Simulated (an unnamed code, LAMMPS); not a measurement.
# Structural relaxation of aqueous NH4+ and triflate, 1.9 mol of salt per kg of water on h-BN, from a frame at 400 K (164 atoms)

How does aqueous NH4+ and triflate, 1.9 mol of salt per kg of water on h-BN, from a frame at 400 K (164 atoms) relax, and what do bonds, charges and levels look like afterwards?

Calculated with the unnamed code; Kohn-Sham DFT, revPBE+D4, PAW (set soft_2), plane waves.

### Step 1. The structure

The cell holds 164 atoms: 32 B, 33 N, 32 O, 1 S, 1 C, 3 F and 62 H. Its edges and angles: a = 10.000 Å, b = 8.660 Å, c = 18.565 Å, α = 90.0°, β = 90.0°, γ = 90.0°. It derives from BN (2 layer(s) of h-BN, 4 x 2 rectangular cells, a = 2.5 A). 29 H2O, 1 NH4+, 1 triflate placed at random, at 1.12 g/cm³, on a fixed slab of 2 layer(s) of h-BN, 4 x 2 rectangular cells, a = 2.5 Å, filling the gap to the slab's periodic image; overlaps pushed apart, then 10 ps at 420 K with MMFF94 bonds, angles, torsions, charges and radii (Halgren, J. Comput. Chem. 17, 490 (1996)) in harmonic and 12-6 forms; SPC/E water (Berendsen, Grigera and Straatsma, J. Phys. Chem. 91, 6269 (1987)); UFF radii (Rappe et al., J. Am. Chem. Soc. 114, 10024 (1992)) and scaled formal charges on the fixed solid. Snapshot after 20 ps at 400 K and fixed volume. Regions: solid, 64 atoms (32 B and 32 N); liquid, 100 atoms (32 O, 1 S, 1 C, 3 F, 1 N and 62 H).

What the set-up can't give: The network of contacts between molecules at the start is that of the classical potential that made the cell. Sampling is at Γ alone, for a cell whose shortest periodic width is 9 Å.

### Step 2. How the cell was made

A classical potential supplies the starting structure, since it reaches far longer times than DFT.

This step: classical MD, MMFF94 bonds, angles, torsions, charges and radii (Halgren, J. Comput. Chem. 17, 490 (1996)) in harmonic and 12-6 forms; SPC/E water (Berendsen, Grigera and Straatsma, J. Phys. Chem. 91, 6269 (1987)); UFF radii (Rappe et al., J. Am. Chem. Soc. 114, 10024 (1992)) and scaled formal charges on the fixed solid (LAMMPS 22 Jul 2025 - Update 4).

File in.lmp:

```
# aqueous NH4+ and triflate, 1.9 mol of salt per kg of water on h-BN
units real
atom_style full
boundary p p p
bond_style harmonic
angle_style harmonic
dihedral_style opls
improper_style harmonic
special_bonds lj 0 0 0.5 coul 0 0 0.75
read_data data.lmp
group solid id <= 64
group liq subtract all solid
fix hold solid setforce 0 0 0
neigh_modify exclude group solid solid
neigh_modify delay 0 every 1 check yes one 4000
comm_modify cutoff 12.0
timestep 0.5
thermo_style custom step time temp pe press density
compute tl liq temp
thermo_modify temp tl
thermo_modify norm yes
# push overlapping molecules apart
pair_style soft 2.6
pair_coeff * * 0.0
variable a equal ramp(1,60)
fix ad all adapt 1 pair soft a * * v_a
velocity liq create 420 827754 mom yes dist gaussian
fix lim liq nve/limit 0.03
fix lan liq langevin 420 420 50 827755 zero yes
thermo 1000
run 3000 post no
unfix ad
pair_style lj/cut/coul/long 7.8
pair_modify mix arithmetic
# [... 29 lines left out ...]
compute msd liq msd com yes
thermo 5000
fix md liq nvt temp 400 400 100
run 20000 post no
print "== T400: mean square displacement over the hold $(c_msd[4]:%.2f) A^2"
unfix md
uncompute msd
write_dump all custom T400.dump id type xs ys zs modify sort id
```

Started as:

```console
$ lmp -in in.lmp -log none -nocite
```

Numbers of over 12 decimals in the logs are rounded to 6 here.

The program printed:

```text
LAMMPS (22 Jul 2025 - Update 4)
Reading data file ...
  orthogonal box = (0 0 0) to (10 8.66025 18.56534)
  164 atoms
  orthogonal box = (0 0 0) to (10 8.66025 18.56534)
  69 bonds
  47 angles
  9 dihedrals
WARNING: Temperature for thermo pressure is not for group all
WARNING: Bond/angle/dihedral extent > half of periodic box length
   Step          Time           Temp          PotEng         Press         Density
         0   0              420            0.26155002     2914.1327      1.5323442
      1000   500            371.07465      0.55575039     19898.37       1.5323442
      2000   1000           355.80549      0.45475751     17293.153      1.5323442
      3000   1500           383.04335      0.50058609     14886.289      1.5323442
WARNING: Bond/angle/dihedral extent > half of periodic box length
3000 steps with 164 atoms
PPPM initialization ...
WARNING: System is not charge neutral, net charge = -0.0001
  G vector (1/distance) = 0.35207196
  grid = 8 8 12
  estimated relative force accuracy = 5.0611143e-05
WARNING: Neighbor exclusions used with KSpace solver may give inconsistent Coulombic energies
[... 25 lines left out ...]
      2000   1000           582.10425     -5.8821716     -7494.387       1.5323442
[... 5 lines left out ...]
WARNING: Bond/angle/dihedral extent > half of periodic box length
10000 steps with 164 atoms
WARNING: Neighbor exclusions used with KSpace solver may give inconsistent Coulombic energies
WARNING: Bond/angle/dihedral extent > half of periodic box length
   Step          Time           Temp          PotEng         Press         Density
[... 4 lines left out ...]
WARNING: Bond/angle/dihedral extent > half of periodic box length
5000 steps with 164 atoms
WARNING: Neighbor exclusions used with KSpace solver may give inconsistent Coulombic energies
WARNING: Bond/angle/dihedral extent > half of periodic box length
   Step          Time           Temp          PotEng         Press         Density
[... 2 lines left out ...]
     25000   24000          437.39112     -5.7599735     -1548.8399      1.5323442
     30000   29000          392.93052     -5.8772485     -1755.9499      1.5323442
     35000   34000          433.90785     -5.7285755      2530.9819      1.5323442
     37000   36000          376.51251     -5.9092961     -1410.1776      1.5323442
WARNING: Bond/angle/dihedral extent > half of periodic box length
20000 steps with 164 atoms
== T400: mean square displacement over the hold 39.60 A^2
```

The input also reads data.lmp (atoms, bonds and types; not printed here).

### Step 3. Single point at the start

The forces at the start show how far the geometry lies from a minimum of this functional.

File input.yaml:

```yaml
crystal:
  lattice:
    - [10.0, 0.0, 0.0]
    - [0.0, 8.66025, 0.0]
    - [0.0, 0.0, 18.56534]
  atoms:
    - { symbol: B, position: [0.0, 0.0, 0.0] }
    - { symbol: "N", position: [0.125, 0.08333, 0.0] }
    - { symbol: B, position: [0.125, 0.25, 0.0] }
    - { symbol: "N", position: [0.0, 0.33334, 0.0] }
    - { symbol: B, position: [0.0, 0.5, 0.0] }
    - { symbol: "N", position: [0.125, 0.58333, 0.0] }
    - { symbol: B, position: [0.125, 0.75, 0.0] }
    - { symbol: "N", position: [0.0, 0.83334, 0.0] }
    - { symbol: B, position: [0.25, 0.0, 0.0] }
    - { symbol: "N", position: [0.375, 0.08333, 0.0] }
    - { symbol: B, position: [0.375, 0.25, 0.0] }
    - { symbol: "N", position: [0.25, 0.33334, 0.0] }
    - { symbol: B, position: [0.25, 0.5, 0.0] }
    - { symbol: "N", position: [0.375, 0.58333, 0.0] }
    - { symbol: B, position: [0.375, 0.75, 0.0] }
    - { symbol: "N", position: [0.25, 0.83334, 0.0] }
    - { symbol: B, position: [0.5, 0.0, 0.0] }
    - { symbol: "N", position: [0.625, 0.08333, 0.0] }
    - { symbol: B, position: [0.625, 0.25, 0.0] }
    - { symbol: "N", position: [0.5, 0.33334, 0.0] }
    - { symbol: B, position: [0.5, 0.5, 0.0] }
    - { symbol: "N", position: [0.625, 0.58333, 0.0] }
    - { symbol: B, position: [0.625, 0.75, 0.0] }
    - { symbol: "N", position: [0.5, 0.83334, 0.0] }
    - { symbol: B, position: [0.75, 0.0, 0.0] }
    - { symbol: "N", position: [0.875, 0.08333, 0.0] }
    - { symbol: B, position: [0.875, 0.25, 0.0] }
    - { symbol: "N", position: [0.75, 0.33334, 0.0] }
    - { symbol: B, position: [0.75, 0.5, 0.0] }
    - { symbol: "N", position: [0.875, 0.58333, 0.0] }
    - { symbol: B, position: [0.875, 0.75, 0.0] }
    - { symbol: "N", position: [0.75, 0.83334, 0.0] }
    [... 126 atom lines left out ...]
    - { symbol: O, position: [0.48248, 0.32466, 0.83118] }
    - { symbol: H, position: [0.39465, 0.31696, 0.85668] }
    - { symbol: H, position: [0.52678, 0.22114, 0.83071] }
    - { symbol: O, position: [0.0693, 0.21182, 0.35461] }
    - { symbol: H, position: [0.97686, 0.1688, 0.35898] }
    - { symbol: H, position: [0.06927, 0.32242, 0.37008] }
kpoints:
  mp_grid: { grid: [1, 1, 1] }
hamiltonian:
  xc: revpbe
  dispersion: d4
scf:
  occupations: { method: fixed }
output:
  forces: true
  stress: true
  populations: intrinsic
  dos:
    method: { smearing: { sigma: 0.1 } }
    de: 0.1
    projected:
      site_lists:
        B: [B]
        C: [C]
        F: [F]
        H: [H]
        "N": ["N"]
        solid: [0, 1, 2, 3, 4, 5, 6, 7, 8, 9, 10, 11, 12, 13, 14, 15, 16, 17, 18, 19, 20, 21, 22, 23, 24, 25, 26, 27, 28, 29, 30, 31, 32, 33, 34, 35, 36, 37, 38, 39, 40, 41, 42, 43, 44, 45, 46, 47, 48, 49, 50, 51, 52, 53, 54, 55, 56, 57, 58, 59, 60, 61, 62, 63]
  eigenvalues: true
```

Started as:

```console
$ dft run input.yaml --threads 4 --pin off --max-ram 8192MiB --backend cpu --events-out ev --progress --plain --runs-dir out
```

The program printed:

```text
Engine: dft, x86_64-unknown-linux-gnu
Pseudopotentials: kind: paw
Pseudopotential: B, paw, valence charge 3, recommended cutoff 420 eV (normal), B.paw
Pseudopotential: N, paw, valence charge 5, recommended cutoff 420 eV (normal), N.paw
Pseudopotential: O, paw, valence charge 6, recommended cutoff 420 eV (normal), O.paw
Pseudopotential: S, paw, valence charge 6, recommended cutoff 420 eV (normal), S.paw
Pseudopotential: C, paw, valence charge 4, recommended cutoff 420 eV (normal), C.paw
Pseudopotential: F, paw, valence charge 7, recommended cutoff 420 eV (normal), F.paw
Pseudopotential: H, paw, valence charge 1, recommended cutoff 420 eV (normal), H.paw
[... 5 lines on functional and potentials left out ...]
Crystal: 164 atoms, lattice volume = 1607.805 Å³
Basis set: ecut = 420 eV, 31431 PW (Γ), exchange–correlation on 144×120×250 points (8 copies of the dense FFT grid, shifted against one another)
Bands: 437, of which v1, the nominal top of the filled ones, is band 273 counted from 1 (272 counted from 0)
Symmetry: 1 space group operations
Space group: P1 (ITA 1), of the structure as read, at distance tolerance 1.2e-4 Å
k-points: 1
[... 21 lines on functional and potentials left out ...]
Initial density: superposition of atomic densities (neutral atoms: chi_scale 0, normalization atom), corrected by the library's trained network
Initial wavefunctions: pseudopotential atomic-orbital guess
Functional: x = revpbe(κ = 1.245, μ = 0.219515), c = pbe(β = 0.066725)
SCF iter   1: F=—  HF=-40611.058422 eV  |F-HF|=—  |Δ(HF+E_count)|=         —  Δρ=4.67e-3  dr2=4.28e-1  ethr=1.77e-3  ⟨swp⟩=5.0  Hψ=1590  notcnv=0  defer=158
preconditioner: auto → Resta (q_TF=auto, 2.279 Å⁻¹)  ε∞=2.6  [insulator: Δε(μ)=3.880 eV  Ē_g=16.817 eV  n_scr=320 (ndim 8)  ℏωp=21.5 eV  f_vac=0.203  ε∞_Penn≈2.6]
SCF iter   2: F=—  HF=-40610.951804 eV  |F-HF|=—  |Δ(HF+E_count)|=   1.07e-1  Δρ=2.51e-3  dr2=9.33e-2  ethr=7.84e-5  ⟨swp⟩=3.0  Hψ=711  notcnv=0  defer=162
SCF iter   3: F=—  HF=-40610.935472 eV  |F-HF|=—  |Δ(HF+E_count)|=   1.63e-2  Δρ=1.20e-3  dr2=2.70e-2  ethr=1.71e-5  ⟨swp⟩=3.0  Hψ=558  notcnv=0  defer=162
SCF iter   4: F=—  HF=-40610.931327 eV  |F-HF|=—  |Δ(HF+E_count)|=   4.15e-3  Δρ=3.34e-4  dr2=2.72e-3  ethr=4.94e-6  ⟨swp⟩=3.0  Hψ=558  notcnv=0  defer=162
SCF iter   5: F=—  HF=-40610.931139 eV  |F-HF|=—  |Δ(HF+E_count)|=   1.88e-4  Δρ=1.75e-4  dr2=4.91e-4  ethr=4.99e-7  ⟨swp⟩=2.0  Hψ=775  notcnv=0  defer=162
SCF iter   6: F=—  HF=-40610.931195 eV  |F-HF|=—  |Δ(HF+E_count)|=   5.64e-5  Δρ=7.57e-5  dr2=7.85e-5  ethr=9.00e-8  ⟨swp⟩=3.0  Hψ=563  notcnv=0  defer=162
SCF iter   7: F=—  HF=-40610.931494 eV  |F-HF|=—  |Δ(HF+E_count)|=   2.99e-4  Δρ=2.70e-5  dr2=9.36e-6  ethr=1.44e-8  ⟨swp⟩=3.0  Hψ=567  notcnv=0  defer=160
SCF iter   8: F=—  HF=-40610.931495 eV  |F-HF|=—  |Δ(HF+E_count)|=   1.62e-6  Δρ=1.03e-5  dr2=1.68e-6  ethr=1.71e-9  ⟨swp⟩=3.0  Hψ=563  notcnv=0  defer=161
SCF iter   9: F=—  HF=-40610.931496 eV  |F-HF|=—  |Δ(HF+E_count)|=   7.12e-7  Δρ=3.46e-6  dr2=1.76e-7  ethr=3.08e-10  ⟨swp⟩=2.0  Hψ=550  notcnv=0  defer=161
SCF iter  10: F=-40610.931496 eV  HF=-40610.931496 eV  |F-HF|=6.61e-9  |Δ(HF+E_count)|=   9.03e-8  Δρ=1.33e-6  dr2=2.48e-8  ethr=1.83e-11  ⟨swp⟩=23.0  Hψ=3701  notcnv=0
SCF 1 converged in 10 iterations: F = -40610.931496 eV  dr2 = 2.48e-8
  greatest PAW one-centre occupation: 0.937 electrons in one spin orbital (limit 2), on the F atom at site 69 (counted from 0), in its partial waves of l = 0
SCF converged after 10 iterations
Free energy (F): -40610.931496 eV
Harris-Foulkes:  -40610.931496 eV  (|F-HF|=6.61e-9)
Internal energy: -40610.931496 eV  (E = F + TS)
E sigma→0 (E₀):  -40610.931496 eV
Fermi energy:    1.015792 eV
--- Per-component energies (eV) ---
  E_band       = -3728.525195
  E_kinetic    = 13296.444320
  E_local      = -44357.439186  (includes V_loc(G=0)·N_el)
  E_nonlocal   = 3760.632957
  E_hartree    = 16800.194681
  E_xc         = -6314.277980
  E_vxc        = -7900.909294  (∫ρ·V_xc dr)
  E_paw        = -13245.417847  (= ΣΔE_a)
  E_vpaw       = -2127.651404  (= ΣTr[D̂ρ^β])
  E_aug_tail   = 0.015335  (compensation charges beyond the density's cutoff)
  E_ewald      = -10521.219937
  E_disp       = -28.537505  (pairwise vdW)
  E_core_change = -1.326335  (= ΣΔE_core)
  E_smearing   = -0.000000  (= −TS)
  E_closure    = -0.000000  (closes the sum)
  Σ components = -40610.931496   (vs F -40610.931496, Δ=0.00e0)
--- Forces (eV/Å), atoms counted from 1 ---
  atom   1  B      0.04501572     0.13015069     0.08242838
  atom   2  N      0.00985463    -0.12957332     0.08778473
  atom   3  B     -0.01476810     0.14508635    -0.06655816
  atom   4  N     -0.02939075    -0.14359742     0.09003098
  atom   5  B     -0.02114857     0.10905907    -0.03292123
  atom   6  N      0.03262994    -0.09273978     0.04132562
  atom   7  B     -0.00603240     0.13384488     0.04366151
  atom   8  N      0.01129434    -0.11207238     0.03017146
  atom   9  B     -0.07955754     0.11612016     0.04539663
  atom  10  N     -0.01381051    -0.08624839    -0.04763037
  atom  11  B     -0.07222248     0.15999109     0.18153033
  atom  12  N      0.10474586    -0.10685040     0.11085143
  atom  13  B     -0.01573748     0.10385821     0.07305856
  atom  14  N     -0.00476702    -0.17948391     0.03352293
[...]
atom 163  H      0.64555578     1.00386918     0.47875543
  atom 164  H     -0.44929452    -1.19108561    -0.37734299
  max |Σ_I F_I| component: 2.21e-4 eV/Å
--- Stress (GPa, compression-positive) ---
        0.247596       0.071902      -0.147612
        0.071902       0.272484      -0.326862
       -0.147612      -0.326861      -1.400326
  P = ⅓ Tr σ = -0.2934 GPa (-2.934 kbar)
--- Band table (eV) ---
  k-point 0: bands = ["-26.9140", "-24.8659", "-24.5296", "-23.5652", [... 421 levels ...], "13.1285", "13.1616", "13.2036", "13.2380", "13.3070", "13.3234", "13.3549", "13.3759", "13.4393", "13.4584", "13.4663", "13.5165"]
--- intrinsic populations: 164 sites ---
  site symbol       q [e]
     0      B      2.6161
     1      N      5.3930
     2      B      2.6031
[...]
163      H      0.6148
  spilling = -0.000000 (of n_electrons = 546.000000)
```

It took 17 s on 4 threads of Intel Xeon 6975P-C (Granite Rapids), shared host; peak memory 2.3 GiB; 63 s of CPU time.

Numbers from this run:

```
free energy                                      : -40610.9315 eV
free energy per atom                             : -247.6276 eV/atom
SCF cycles                                       : 10
pressure                                         : -0.2934 GPa
r.m.s. force component                           : 0.5439 eV/Å
longest force                                    : 2.884 eV/Å
Fermi energy                                     : 1.016 eV
gap (highest filled to lowest empty level) : 3.615 eV
```

The r.m.s. force component of 0.54 eV/Å and the pressure of -0.29 GPa set the starting point.

Neighbours are counted within 1.27 Å (H-N), 1.21 Å (H-O), 1.82 Å (N-B), 1.88 Å (O-S), 1.62 Å (F-C), 2.21 Å (C-S).

Length of the force by element and coordination:

| element | coordination | atoms | mean length of the force (eV/Å) | spread | least | most |
| --- | --- | --- | --- | --- | --- | --- |
| B | all | 32 | 0.176 | 0.061 | 0.0619 | 0.320 |
| C | all | 1 | 2.88 | 0 | 2.88 | 2.88 |
| F | all | 3 | 1.67 | 0.214 | 1.47 | 1.97 |
| H | all | 62 | 1.19 | 0.359 | 0.387 | 1.75 |
| N | all | 33 | 0.206 | 0.281 | 0.0952 | 1.77 |
| N | 3 | 32 | 0.157 | 0.05 | 0.0952 | 0.367 |
| N | 4 | 1 | 1.77 | 0 | 1.77 | 1.77 |
| O | all | 32 | 0.849 | 0.289 | 0.426 | 1.63 |
| O | 1 | 3 | 1.23 | 0.281 | 1.02 | 1.63 |
| O | 2 | 29 | 0.809 | 0.260 | 0.426 | 1.55 |
| S | all | 1 | 1.38 | 0 | 1.38 | 1.38 |

[end of part 1 of 3]

[Logs are printed without paths, hosts, clocks, repeated set-up lines and the standing remarks that a program may print on its own settings, such as how far it seeks lower states.]

[Hosts, paths, dates, database ids (printed as entryN), source tags and the programs' standing remarks are cut or masked in the printed files.]

[The MMFF94 radii named for the starting cell were scaled by 0.96; in molecules described by MMFF94, hydrogen bound to N, O or S took a small fixed 12-6 site in their place.]
